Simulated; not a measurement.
## InAs (F-43m): optical mode 1, singlet against strain, fitted and tested on a withheld row

The database entry behind the starting cell differs from later determinations by our own check (about 0.4 % short), so it need not match the best structure at ambient conditions.

System: InAs (F-43m), 1 As and 1 In in the cell. From the study “InAs (F-43m) under biaxial strain in the (001) plane”.

Method: DFT PBEsol, scalar-relativistic, plane waves, PAW; PAW set soft_1. Settings shared by all rows: cutoff 420 eV, 12×12×12 k-mesh, Gaussian occupations. These are harmonic frequencies at zero temperature: anharmonic shifts, linewidths and thermal expansion are left out. The PAW files were made for PBE; the program adapts parts of them to the functional of the run, but their partial waves stay those of PBE, an approximation that was not tested in this session. Only the zone centre was solved, so an instability at another wavevector cannot show here. The k mesh is shifted off Γ, so the gap on the mesh misses a band edge that lies there. The shift also lowers the symmetry that the program can use, which splits degenerate modes slightly; labels are left out.

Optical modes are counted from below at rest and tracked from member to member by their patterns, and modes that stay within 0.3 cm⁻¹ of each other stand once; labels, where given, are those at rest; the edges not held and the atoms are relaxed in each cell; all runs use 12×12×12 k points and Gaussian smearing of 0.015 eV.

Computed values, one withheld:

| strain (%) | optical mode 1, singlet (cm⁻¹) |
| --- | --- |
| -4 | 224.52 |
| -3 | 220.65 |
| -2 | ? |
| -1 | 213.13 |
| 0 | 209.49 |
| 1 | 205.93 |
| 2 | 202.47 |
| 3 | 199.11 |
| 4 | 195.81 |

Q: Choose a law, fit it, and give the withheld optical mode 1, singlet (strain = -2 %).

**Law.** A mode that keeps its pattern shifts smoothly with strain, linearly at first; a cubic holds the slope and its change. In symbols, ω = c0 + c1 x + c2 x² + c3 x³, x in %, with optical mode 1, singlet in cm⁻¹.

**Fit.** Least squares on 8 rows gives c0 = 209.49, c1 = -3.5957, c2 = 0.042423 and c3 = 4.6284e-4.

| strain (%) | computed | fit | computed − fit |
| --- | --- | --- | --- |
| -4 | 224.52 | 224.522 | -0.002 |
| -3 | 220.65 | 220.646 | 0.004 |
| -1 | 213.13 | 213.128 | 0.002 |
| 0 | 209.49 | 209.490 | 0.000 |
| 1 | 205.93 | 205.937 | -0.007 |
| 2 | 202.47 | 202.472 | -0.002 |
| 3 | 199.11 | 199.097 | 0.013 |
| 4 | 195.81 | 195.816 | -0.006 |

At zero strain the mode shifts by -3.6 cm⁻¹, or -1.72 %, for each percent of strain.

**Prediction.** At strain = -2 % the law predicts 216.847 cm⁻¹. The computed value is 216.85 cm⁻¹, within one unit of its last digit of the prediction. The row lies between fitted rows, so this is an interpolation. The miss is of the size of the rounding of the printed values.

Measured cost of this study's runs, whether or not they are used above (PBEsol, InAs, 2 atoms, k-mesh 12×12×12, cutoff 420 eV), all on 4 threads of Arm Neoverse N1, shared host:

| run | runs | wall time |
| --- | --- | --- |
| cell relaxation | 10 | 13 to 100 s each |
| DFPT phonons | 9 | 64 s to 3 min each |

[Hosts, paths, dates, database ids (printed as entryN), source tags and the programs' standing remarks are cut or masked in the printed files.]
